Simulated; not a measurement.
# Cs2AgSbBr6 (Fm-3m): band gap by G0W0 on HSE06

Aim: the quasiparticle gap of Cs2AgSbBr6 (Fm-3m), starting from HSE06.

Method: HSE06, then G0W0 on it, plane waves, PAW.

**What was measured.**

- Gap 2.18 eV: indirect optical gap from Tauc plot; photothermal deflection spectroscopy; film (solution-processed film on quartz, about 200 nm thick) (“Bandgap Lowering in Mixed Alloys of Cs2Ag(SbxBi1-x)Br6 Double Perovskite Thin Films”, 2020, arxiv:2007.00388).

Report form: the programs' logs are mostly left out.

In doubt: masses and optical values from hybrid runs of this build are listed as unsure (step 3), which bears on the screening that GW takes from such a start; one-shot GW on d or f shells is unsure (step 3), so the values of those runs are not to be relied on.

## Step 1: The starting structure

The structure is cubic, space group Fm-3m (No. 225). The conventional cell has a = 11.379 Å, b = 11.379 Å, c = 11.379 Å, α = 90.00°, β = 90.00°, γ = 90.00°. Nearest to Cs lie 12 Br at 4.02 Å. Nearest to Ag lie 6 Br at 2.86 Å. Sb has 6 Br at 2.83 Å nearest. Nearest to Br lie 1 Sb at 2.83 Å and 1 Ag at 2.86 Å and 4 Cs at 4.02 Å. Farther neighbours and most contacts between anions are not listed.

Structure file:

```cif
data_structure
_symmetry_space_group_name_H-M 'Fm-3m'
_symmetry_Int_Tables_number 225
_cell_length_a 11.3785
_cell_length_b 11.3785
_cell_length_c 11.3785
_cell_angle_alpha 90.000
_cell_angle_beta 90.000
_cell_angle_gamma 90.000
_cell_volume 1473.18
loop_
_atom_site_label
_atom_site_type_symbol
_atom_site_symmetry_multiplicity
_atom_site_Wyckoff_symbol
_atom_site_fract_x
_atom_site_fract_y
_atom_site_fract_z
_atom_site_occupancy
Cs1 Cs 8 c 0.25000 0.25000 0.75000 1
Ag1 Ag 4 b 0.50000 0.00000 0.00000 1
Sb1 Sb 4 a 0.00000 0.00000 0.00000 1
Br1 Br 24 e 0.24845 0.00000 0.00000 1
```

The cell and positions are those that the Materials Project relaxed with its own functionals (PBE, PBE+U or r2SCAN), kept fixed. Spin-orbit coupling is left out unless a step names it. The default PAW set here is soft_2. Its files were made with PBE.

## Step 2: HSE06 levels on the mesh and at the corners of the zone

HSE06 mixes in a quarter of exact exchange at short range. Exchange couples all pairs of k points, which makes a full band path dear, so levels are read on the mesh and at chosen points.

This step: DFT, HSE06, plane waves, PAW.

Input file input.yaml:

```yaml
crystal:
  lattice:
    - [0.0, 5.689253, 5.689253]
    - [5.689253, 0.0, 5.689253]
    - [5.689253, 5.689253, 0.0]
  atoms:
    - { symbol: Cs, position: [0.75, 0.75, 0.75] }
    - { symbol: Cs, position: [0.25, 0.25, 0.25] }
    - { symbol: Ag, position: [0.5, 0.5, 0.5] }
    - { symbol: Sb, position: [0.0, 0.0, 0.0] }
    - { symbol: Br, position: [0.751554, 0.248446, 0.248446] }
    - { symbol: Br, position: [0.248446, 0.248446, 0.751554] }
    - { symbol: Br, position: [0.248446, 0.751554, 0.751554] }
    - { symbol: Br, position: [0.248446, 0.751554, 0.248446] }
    - { symbol: Br, position: [0.751554, 0.248446, 0.751554] }
    - { symbol: Br, position: [0.751554, 0.751554, 0.248446] }
kpoints:
  mp_grid: { grid: [2, 2, 2] }
  band_path:
    path:
      - [0.0, 0.0, 0.0]
      - [0.5, 0.0, 0.5]
      - [0.625, 0.25, 0.625]
      - [0.375, 0.375, 0.75]
      - [0.5, 0.5, 0.5]
      - [0.5, 0.25, 0.75]
      - [0.5, 0.4, 0.6]
    npoints: 1
hamiltonian:
  xc: hse06
scf:
  occupations: { method: fixed }
  n_extra_bands: 7
output:
  eigenvalues: true
```

Started as:

```sh
$ dft run input.yaml --threads 16 --pin off --max-ram 82944MiB --backend cuda --events-out ev --progress --plain --runs-dir out --devices 1 --max-vram 78GiB
```

Run time: 5.7 s. Hardware: 1 × NVIDIA GB200 (shared by 2 runs) with 16 threads of Arm Neoverse V2, shared host; peak memory 1.4 GiB; 34 s of CPU time.

This step gave:

```yaml
gap: 1.668 eV
valence_top_at: X
conduction_bottom_at: L
least_direct_gap: 2.692 eV
exact_exchange_fraction: 0.25
```

The gap is indirect, with the least direct gap 1.02 eV higher.

## Step 3: G0W0 on the 4×4×4 mesh

Now the one-shot GW correction: screening in the RPA, then the self-energy of the levels asked for. This step takes hard PAW files.

This step: G0W0 on HSE06, plane waves, PAW.

input.yaml: that of step 2 with these lines changed.

```diff
@@ -17,19 +17,13 @@
 kpoints:
-  mp_grid: { grid: [2, 2, 2] }
-  band_path:
-    path:
-      - [0.0, 0.0, 0.0]
-      - [0.5, 0.0, 0.5]
-      - [0.625, 0.25, 0.625]
-      - [0.375, 0.375, 0.75]
-      - [0.5, 0.5, 0.5]
-      - [0.5, 0.25, 0.75]
-      - [0.5, 0.4, 0.6]
-    npoints: 1
+  mp_grid: { grid: [4, 4, 4] }
 hamiltonian:
   xc: hse06
+  pseudopotentials: { kind: paw, source: dft }
 scf:
   occupations: { method: fixed }
-  n_extra_bands: 7
-output:
-  eigenvalues: true
+gw:
+  n_empty_bands: 1536
+  ecut_chi: 150.0
+  qp_bands: [v3, c3]
+  qp_kpoints: band_edges
+  screening: { model: contour_deformation }
```

It took 5.6 min on 1 × NVIDIA GB200 (shared by 2 runs) with 16 threads; peak memory 11 GiB; 13 min of CPU time.

This step gave:

| Quantity | Value |
| --- | --- |
| bands summed | 1616 |
| RPA ε∞ on this mesh (eigenvalues) | 3.872, 3.872, 3.872 |
| plane waves in the screening matrix | 1471 |
| q-points in the mesh | 64 |
| G0W0 gap on the mesh | 2.243 eV |
| k of the valence top | 0, -0.5, -0.5 |
| k of the conduction bottom | 0, 0, -0.5 |
| starting gap on the mesh | 1.655 eV |
| Z at the valence top | 0.7868 |
| Z at the conduction bottom | 0.8062 |
| least direct G0W0 gap on the computed points | 3.456 eV |

The gap on the mesh goes from 1.65 eV to 2.24 eV, a correction of +0.59 eV. Between the two edge states, bare exchange in place of the xc potential would open the gap by 5.10 eV, and correlation takes back 4.51 eV.

Limits: finite bands, cutoff and mesh; d shell near the gap, gap tends to lie low; no spin-orbit coupling. v1 is the top filled band, c1 the lowest empty one. Levels before and after the correction, in eV, zero at the valence-band top of each column:

```tsv
	conduction bottom	valence top
HSE06	1.65	0.00
G0W0	2.24	0.00
```

```tsv
	level	occupation	energy (eV)
HSE06	(0 0 -0.5) v3-v2	2	-1.708
HSE06	(0 0 -0.5) v1	2	-1.123
HSE06	(0 0 -0.5) c1	0	1.655
HSE06	(0 0 -0.5) c2-c3	0	3.955
HSE06	(0 -0.5 -0.5) v3	2	-1.598
HSE06	(0 -0.5 -0.5) v2	2	-1.262
HSE06	(0 -0.5 -0.5) v1	2	0.000
HSE06	(0 -0.5 -0.5) c1-c2	0	3.126
HSE06	(0 -0.5 -0.5) c3	0	3.451
G0W0	(0 0 -0.5) v3-v2	2	-1.867
G0W0	(0 0 -0.5) v1	2	-1.244
G0W0	(0 0 -0.5) c1	0	2.243
G0W0	(0 0 -0.5) c2-c3	0	4.622
G0W0	(0 -0.5 -0.5) v3	2	-1.888
G0W0	(0 -0.5 -0.5) v2	2	-1.189
G0W0	(0 -0.5 -0.5) v1	2	0.000
G0W0	(0 -0.5 -0.5) c1-c2	0	3.765
G0W0	(0 -0.5 -0.5) c3	0	4.095
```

The parts of the quasiparticle energy at the two band edges (eV; QP = start + Σx + Σc − Vxc):

```tsv
run	edge	start	Σx	Σc	Vxc	Z	QP
G0W0	valence top	4.77	-21.79	1.20	-20.15	0.79	4.34
G0W0	conduction bottom	6.42	-9.37	-3.31	-12.83	0.81	6.58
```

For a hybrid start, Vxc holds its share of exact exchange.

## Step 4: What came out

```
HSE06 gap            : 1.67 eV, indirect
G0W0 gap on the mesh : 2.24 eV, from k = (0.000, -0.500, -0.500) to k = (0.000, 0.000, -0.500)
GW settings          : 4×4×4 mesh, 1536 empty bands, screening to 150 eV, hard PAW files
known limits         : not at the basis limit; d shell near the gap, gap tends to lie low; no spin-orbit coupling
```

What this shows: The correction moves the gap on the mesh from 1.65 eV to 2.24 eV (+0.59 eV): the valence edge shifts by −0.43 eV and the conduction edge by +0.16 eV on the run's own scale. Z is 0.79 and 0.81 at the edges, as usual for well-defined quasiparticles. The GW step took 5.6 min, about 59 times the 5.7 s of the HSE06 step. Bands and cutoff are finite, so the gap is not at the basis limit. The miss can reach some tenths of an eV and take either sign; the mesh is an error of its own. Against experiment, by G0W0@HSE06: the gap of 2.24 eV lies +0.06 eV from the measured 2.18 eV (indirect, 2020). The calculation has static nuclei and no excitons; a measured gap holds zero-point and thermal motion, which mostly lowers it. A d shell, filled or nearly so, lies near the gap. One-shot GW converges very slowly in bands there, not always from below, and on a semilocal start the gap tends to come out low; starts rich in exact exchange can overshoot instead. The many-body steps are scalar-relativistic: spin-orbit coupling is not in them.

[Paths, hosts, dates, memory and timing lines, banners, echoed tables and standing remarks are left out of the program output.]

[Logs are printed without paths, hosts, clocks, repeated set-up lines and the standing remarks that a program may print on its own settings, such as how far it seeks lower states.]

[Runs of the session that timed out or met a known fault of the program may be left out.]

[Cells called generated may have been cut or substituted from an entry of the Crystallography Open Database or the Materials Project.]

[Hosts, paths, dates, database ids (printed as entryN), source tags and the programs' standing remarks are cut or masked in the printed files.]
